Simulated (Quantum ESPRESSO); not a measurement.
**Grüneisen parameters and expansion of BeS (F-43m)**

Aim: how the vibrations of BeS shift with volume, and the expansion that follows.

What experiment has found for this phase:
- heat capacity C_P per formula unit 34.2 J/mol/K and bulk modulus 105 GPa near room temperature (given in “High-Throughput Prediction of Finite-Temperature Properties using the Quasi-Harmonic Approximation”, 2016, arXiv:1603.06924)

Method: DFT LDA, scalar-relativistic, plane waves, GBRV ultrasoft pseudopotentials, in Quantum ESPRESSO 7.5.

The database entry behind the starting cell differs from later determinations by our own check (0.1 to 0.3 % short, probably kX units), so it need not match the best structure at ambient conditions.

## (1) The starting structure

The structure is cubic, space group F-43m (No. 216). Conventional cell: a = 4.850 Å, b = 4.850 Å, c = 4.850 Å, α = 90.00°, β = 90.00°, γ = 90.00°. Be has 4 S at 2.10 Å nearest. Nearest to S lie 4 Be at 2.10 Å. Farther neighbours and most contacts between anions are not listed.

## (2) Probe on a coarse mesh

Before spending time, one coarse run tells the gap and the pressure of the starting cell.

Input file probe.in:

```
 &control
    calculation='scf',
    prefix='x',
    outdir='./tmp',
    pseudo_dir='./pseudo',
    tprnfor=.true.,
    tstress=.true.,
    verbosity='high',
 /
 &system
    ibrav=0,
    nat=2,
    ntyp=2,
    ecutwfc=45.0,
    ecutrho=270.0,
    occupations='smearing',
    smearing='gaussian',
    degauss=0.01,
 /
 &electrons
    conv_thr=1.0d-07,
    mixing_beta=0.7,
    electron_maxstep=100,
 /
ATOMIC_SPECIES
 Be      9.0122  Be.upf
 S      32.0600  S.upf
CELL_PARAMETERS angstrom
     0.000000000    2.425000000    2.425000000
     2.425000000    0.000000000    2.425000000
     2.425000000    2.425000000    0.000000000
ATOMIC_POSITIONS crystal
 Be     0.000000000   0.000000000   0.000000000
 S      0.250000000   0.250000000   0.250000000
K_POINTS automatic
 6 6 6 0 0 0
```

Command:

```sh
$ OMP_NUM_THREADS=1 mpirun -n 8 pw.x -nk 8 -in probe.in > probe.out
```

Output:

```text
Program PWSCF v.7.5

     This program is part of the open-source Quantum ESPRESSO suite
     for quantum simulation of materials; please cite
         "P. Giannozzi et al., J. Phys.:Condens. Matter 21 395502 (2009);
         "P. Giannozzi et al., J. Phys.:Condens. Matter 29 465901 (2017);
         "P. Giannozzi et al., J. Chem. Phys. 152 154105 (2020);
     in publications or presentations arising from this work. More details at

     Message from routine setup:
     using ibrav=0 with symmetry is DISCOURAGED, use correct ibrav instead

     G-vector sticks info
     --------------------
     sticks:   dense  smooth     PW     G-vecs:    dense   smooth      PW
     Sum         769     511    163                14331     7799    1411

     Using Slab Decomposition

     bravais-lattice index     =            0
     lattice parameter (alat)  =       6.4808  a.u.
     unit-cell volume          =     192.4695 (a.u.)^3
     number of atoms/cell      =            2
     number of atomic types    =            2
     number of electrons       =        10.00
     number of Kohn-Sham states=            9
     kinetic-energy cutoff     =      45.0000  Ry
     charge density cutoff     =     270.0000  Ry
     scf convergence threshold =      1.0E-07
     mixing beta               =       0.7000
     number of iterations used =            8  plain     mixing
     Exchange-correlation=  SLA  PZ   NOGX NOGC
                           (   1   1   0   0   0   0   0)

     celldm(1)=   6.480755  celldm(2)=   0.000000  celldm(3)=   0.000000
     celldm(4)=   0.000000  celldm(5)=   0.000000  celldm(6)=   0.000000

     crystal axes: (cart. coord. in units of alat)
               a(1) = (   0.000000   0.707107   0.707107 )
               a(2) = (   0.707107   0.000000   0.707107 )
               a(3) = (   0.707107   0.707107   0.000000 )

     reciprocal axes: (cart. coord. in units 2 pi/alat)
               b(1) = ( -0.707107  0.707107  0.707107 )
               b(2) = (  0.707107 -0.707107  0.707107 )
               b(3) = (  0.707107  0.707107 -0.707107 )

     PseudoPot. # 1 for Be read from file:
     ./pseudo/Be.upf
     Pseudo is Ultrasoft, Zval =  4.0
     Using radial grid of  769 points,  6 beta functions with:
                l(1) =   0
                l(2) =   0
                l(3) =   0
                l(4) =   1
                l(5) =   1
                l(6) =   2
     Q(r) pseudized with 10 coefficients,  rinner =    1.000   1.000   1.000
                                                       1.000   1.000

     PseudoPot. # 2 for S  read from file:
     ./pseudo/S.upf
     Pseudo is Ultrasoft + core correction, Zval =  6.0
     Using radial grid of  907 points,  6 beta functions with:
                l(1) =   0
                l(2) =   0
                l(3) =   1
                l(4) =   1
                l(5) =   2
                l(6) =   2
     Q(r) pseudized with  8 coefficients,  rinner =    1.300   1.300   1.300
                                                       1.300   1.300

     atomic species   valence    mass     pseudopotential
     Be                4.00     9.01220     Be( 1.00)
     S                 6.00    32.06000     S ( 1.00)

     24 Sym. Ops. (no inversion) found

                                    s                        frac. trans.

      isym =  1     identity

 cryst.   s( 1) = (     1          0          0      )
                  (     0          1          0      )
                  (     0          0          1      )

 cart.    s( 1) = (  1.0000000 -0.0000000  0.0000000 )
                  ( -0.0000000  1.0000000  0.0000000 )
                  ( -0.0000000  0.0000000  1.0000000 )

      isym =  2     180 deg rotation - cart. axis [0,0,1]

 cryst.   s( 2) = (     0          1         -1      )
                  (     1          0         -1      )
                  (     0          0         -1      )

 cart.    s( 2) = ( -1.0000000  0.0000000  0.0000000 )
                  (  0.0000000 -1.0000000  0.0000000 )
                  (  0.0000000 -0.0000000  1.0000000 )

      isym =  3     180 deg rotation - cart. axis [0,1,0]

 cryst.   s( 3) = (     0         -1          1      )
                  (     0         -1          0      )
                  (     1         -1          0      )

 cart.    s( 3) = ( -1.0000000 -0.0000000 -0.0000000 )
                  (  0.0000000  1.0000000 -0.0000000 )
                  (  0.0000000  0.0000000 -1.0000000 )

      isym =  4     180 deg rotation - cart. axis [1,0,0]

 cryst.   s( 4) = (    -1          0          0      )
                  (    -1          0          1      )
                  (    -1          1          0      )

 cart.    s( 4) = (  1.0000000  0.0000000 -0.0000000 )
                  ( -0.0000000 -1.0000000 -0.0000000 )
                  ( -0.0000000 -0.0000000 -1.0000000 )

      isym =  5     120 deg rotation - cart. axis [-1,-1,-1]

 cryst.   s( 5) = (     0          0          1      )
[...]
cart.    s( 5) = (  0.0000000  1.0000000 -0.0000000 )
[...]
isym =  6     120 deg rotation - cart. axis [-1,1,1]

 cryst.   s( 6) = (     1         -1          0      )
[...]
cart.    s( 6) = ( -0.0000000 -1.0000000 -0.0000000 )
[...]
isym =  7     120 deg rotation - cart. axis [1,1,-1]

 cryst.   s( 7) = (    -1          1          0      )
[...]
cart.    s( 7) = ( -0.0000000  1.0000000  0.0000000 )
[...]
isym =  8     120 deg rotation - cart. axis [1,-1,1]

 cryst.   s( 8) = (     0          0         -1      )
[...]
cart.    s( 8) = (  0.0000000 -1.0000000  0.0000000 )
[...]
isym =  9     120 deg rotation - cart. axis [1,1,1]

 cryst.   s( 9) = (     0          1          0      )
[...]
cart.    s( 9) = ( -0.0000000  0.0000000  1.0000000 )
[...]
isym = 10     120 deg rotation - cart. axis [-1,1,-1]

 cryst.   s(10) = (    -1          0          1      )
[...]
cart.    s(10) = (  0.0000000 -0.0000000  1.0000000 )
[...]
isym = 11     120 deg rotation - cart. axis [1,-1,-1]

 cryst.   s(11) = (     1          0         -1      )
[...]
cart.    s(11) = (  0.0000000  0.0000000 -1.0000000 )
[...]
isym = 12     120 deg rotation - cart. axis [-1,-1,1]

 cryst.   s(12) = (     0         -1          0      )
[...]
cart.    s(12) = ( -0.0000000 -0.0000000 -1.0000000 )
[...]
13.0267

     occupation numbers
     1.0000   1.0000   1.0000   1.0000   1.0000   0.0000   0.0000   0.0000
     0.0000

          k = 0.2357 0.2357-0.2357 (   968 PWs)   bands (ev):

   -91.9055  -7.2391   0.7286   4.4924   4.4924  10.6997  11.8376  11.8376
    15.4879

     occupation numbers
     1.0000   1.0000   1.0000   1.0000   1.0000   0.0000   0.0000   0.0000
     0.0000

          k =-0.3536-0.3536 0.3536 (   978 PWs)   bands (ev):

   -91.9055  -6.7070  -0.5087   4.2865   4.2865  10.6722  11.7373  11.7373
    16.2493

     occupation numbers
     1.0000   1.0000   1.0000   1.0000   1.0000   0.0000   0.0000   0.0000
     0.0000

          k = 0.2357 0.0000-0.0000 (   966 PWs)   bands (ev):

   -91.9055  -7.9168   3.7832   4.3854   4.3854  10.1440  12.4252  12.4252
    12.4427

     occupation numbers
     1.0000   1.0000   1.0000   1.0000   1.0000   0.0000   0.0000   0.0000
     0.0000

          k = 0.3536 0.1179-0.1179 (   981 PWs)   bands (ev):

   -91.9055  -7.2835   1.6148   3.8281   3.8653  10.3129  12.6700  12.9145
    13.3196

     occupation numbers
     1.0000   1.0000   1.0000   1.0000   1.0000   0.0000   0.0000   0.0000
     0.0000

          k =-0.2357-0.4714 0.4714 (   992 PWs)   bands (ev):

   -91.9055  -6.5963  -0.0552   3.1727   3.7689  10.5569  12.5998  13.0315
    14.9963

     occupation numbers
     1.0000   1.0000   1.0000   1.0000   1.0000   0.0000   0.0000   0.0000
     0.0000

          k =-0.1179-0.3536 0.3536 (   975 PWs)   bands (ev):

   -91.9054  -6.7796   0.3355   2.8951   4.2226  11.0830  12.5135  12.5878
    15.3805

     occupation numbers
     1.0000   1.0000   1.0000   1.0000   1.0000   0.0000   0.0000   0.0000
     0.0000

          k = 0.0000-0.2357 0.2357 (   975 PWs)   bands (ev):

[...]
occupation numbers
[...]
k = 0.4714 0.0000-0.0000 (  1002 PWs)   bands (ev):

[...]
occupation numbers
[...]
k =-0.1179-0.5893 0.5893 (   987 PWs)   bands (ev):

[...]
occupation numbers
[...]
k =-0.0000-0.4714 0.4714 (   981 PWs)   bands (ev):

[...]
occupation numbers
[...]
k =-0.7071 0.0000 0.0000 (   982 PWs)   bands (ev):

   -91.9054  -6.1630   0.2966   2.6592   2.6592   8.2277  10.1189  17.8760
    17.8760

     occupation numbers
     1.0000   1.0000   1.0000   1.0000   1.0000   0.0000   0.0000   0.0000
     0.0000

          k =-0.2357-0.4714 0.7071 (   983 PWs)   bands (ev):

   -91.9055  -6.6624   0.9137   2.3112   3.3927  10.9156  12.1624  13.0374
    15.4376

     occupation numbers
     1.0000   1.0000   1.0000   1.0000   1.0000   0.0000   0.0000   0.0000
     0.0000

          k =-0.1179-0.3536 0.5893 (   988 PWs)   bands (ev):

   -91.9054  -6.2748   0.4276   1.8622   2.9071  11.3302  12.1943  14.6692
    15.3826

     occupation numbers
     1.0000   1.0000   1.0000   1.0000   1.0000   0.0000   0.0000   0.0000
     0.0000

          k =-0.7071 0.2357 0.0000 (   978 PWs)   bands (ev):

   -91.9054  -6.1199   0.7206   1.8763   2.0825  10.2910  11.8512  15.1585
    15.6502

     occupation numbers
     1.0000   1.0000   1.0000   1.0000   1.0000   0.0000   0.0000   0.0000
     0.0000

     the Fermi energy is     6.9316 ev

!    total energy              =     -52.24915713 Ry
     estimated scf accuracy    <       0.00000002 Ry
     smearing contrib. (-TS)   =      -0.00000000 Ry
     internal energy E=F+TS    =     -52.24915713 Ry

     The total energy is F=E-TS. E is the sum of the following terms:
     one-electron contribution =     -16.67503746 Ry
     hartree contribution      =       7.92682119 Ry
     xc contribution           =     -13.28811306 Ry
     ewald contribution        =     -30.21282780 Ry

     convergence has been achieved in   6 iterations

     Forces acting on atoms (cartesian axes, Ry/au):

     atom    1 type  1   force =    -0.00000000    0.00000000    0.00000000
     atom    2 type  2   force =    -0.00000000   -0.00000000   -0.00000000
     The non-local contrib.  to forces
     atom    1 type  1   force =    -0.00000000   -0.00000000    0.00000000
     atom    2 type  2   force =    -0.00000000   -0.00000000    0.00000000
     The ionic contribution  to forces
     atom    1 type  1   force =     0.00000000    0.00000000    0.00000000
     atom    2 type  2   force =     0.00000000   -0.00000000    0.00000000
     The local contribution  to forces
     atom    1 type  1   force =     0.00000000    0.00000000   -0.00000000
     atom    2 type  2   force =    -0.00000000   -0.00000000   -0.00000000
     The core correction contribution to forces
     atom    1 type  1   force =     0.00000000    0.00000000    0.00000000
     atom    2 type  2   force =    -0.00000000    0.00000000   -0.00000000
     The Hubbard contrib.    to forces
     atom    1 type  1   force =     0.00000000    0.00000000    0.00000000
     atom    2 type  2   force =     0.00000000    0.00000000    0.00000000
     The SCF correction term to forces
     atom    1 type  1   force =     0.00000000   -0.00000000   -0.00000000
     atom    2 type  2   force =    -0.00000000    0.00000000    0.00000000

     Total force =     0.000000     Total SCF correction =     0.000000

     Computing stress (Cartesian axis) and pressure

          total   stress  (Ry/bohr**3)                   (kbar)     P=      -31.53
  -0.00021432   0.00000000   0.00000000          -31.53        0.00        0.00
   0.00000000  -0.00021432  -0.00000000            0.00      -31.53       -0.00
   0.00000000  -0.00000000  -0.00021432            0.00       -0.00      -31.53

     kinetic stress (kbar)   5826.53     -0.00     -0.00
                                0.00   5826.53     -0.00
                                0.00      0.00   5826.53

     local   stress (kbar)   -448.80      0.00      0.00
                                0.00   -448.80      0.00
                                0.00      0.00   -448.80

     nonloc. stress (kbar)   2798.86      0.00     -0.00
                                0.00   2798.86     -0.00
                                0.00     -0.00   2798.86

     hartree stress (kbar)   2019.50      0.00      0.00
                                0.00   2019.50      0.00
                                0.00      0.00   2019.50

     exc-cor stress (kbar)    533.64      0.00      0.00
                                0.00    533.64      0.00
                                0.00      0.00    533.64

     corecor stress (kbar)  -3064.00     -0.00     -0.00
                               -0.00  -3064.00     -0.00
                               -0.00     -0.00  -3064.00

     ewald   stress (kbar)  -7697.26     -0.00     -0.00
                               -0.00  -7697.26      0.00
                               -0.00      0.00  -7697.26

     hubbard stress (kbar)      0.00      0.00      0.00
                                0.00      0.00      0.00
                                0.00      0.00      0.00

     DFT-D   stress (kbar)      0.00      0.00      0.00
[...]
XDM     stress (kbar)      0.00      0.00      0.00
[...]
dft-nl  stress (kbar)      0.00      0.00      0.00
                                0.00      0.00      0.00
                                0.00      0.00      0.00

     TS-vdW  stress (kbar)      0.00      0.00      0.00
                                0.00      0.00      0.00
                                0.00      0.00      0.00

     MDB     stress (kbar)      0.00      0.00      0.00
                                0.00      0.00      0.00
                                0.00      0.00      0.00

     3D-RISM stress (kbar)      0.00      0.00      0.00
                                0.00      0.00      0.00
                                0.00      0.00      0.00

     Writing all to output data dir ./tmp/x.save/ :
     XML data file, charge density, pseudopotentials, collected wavefunctions

   JOB DONE.
```

Wall time 2.1 s (8 MPI ranks of Arm Neoverse N1, shared host); 16 s of CPU time.

A gap read on the k-mesh alone can miss the band edges.

This step gave:

```yaml
volume_per_atom: 14.26 Å³
pressure: -3.153 GPa
gap_on_the_k_mesh: 2.895 eV
```

The start is under -3.2 GPa at this level and looks like an insulator or semiconductor on this mesh.

[end of part 1 of 8]

[Logs are printed without paths, hosts, clocks, repeated set-up lines and the standing remarks that a program may print on its own settings, such as how far it seeks lower states.]

[Hosts, paths, dates, database ids (printed as entryN), source tags and the programs' standing remarks are cut or masked in the printed files.]

[A step with changed settings may run another functional than the one named; its input shows which.]

[Of the runs on displaced cells, only some may be shown.]
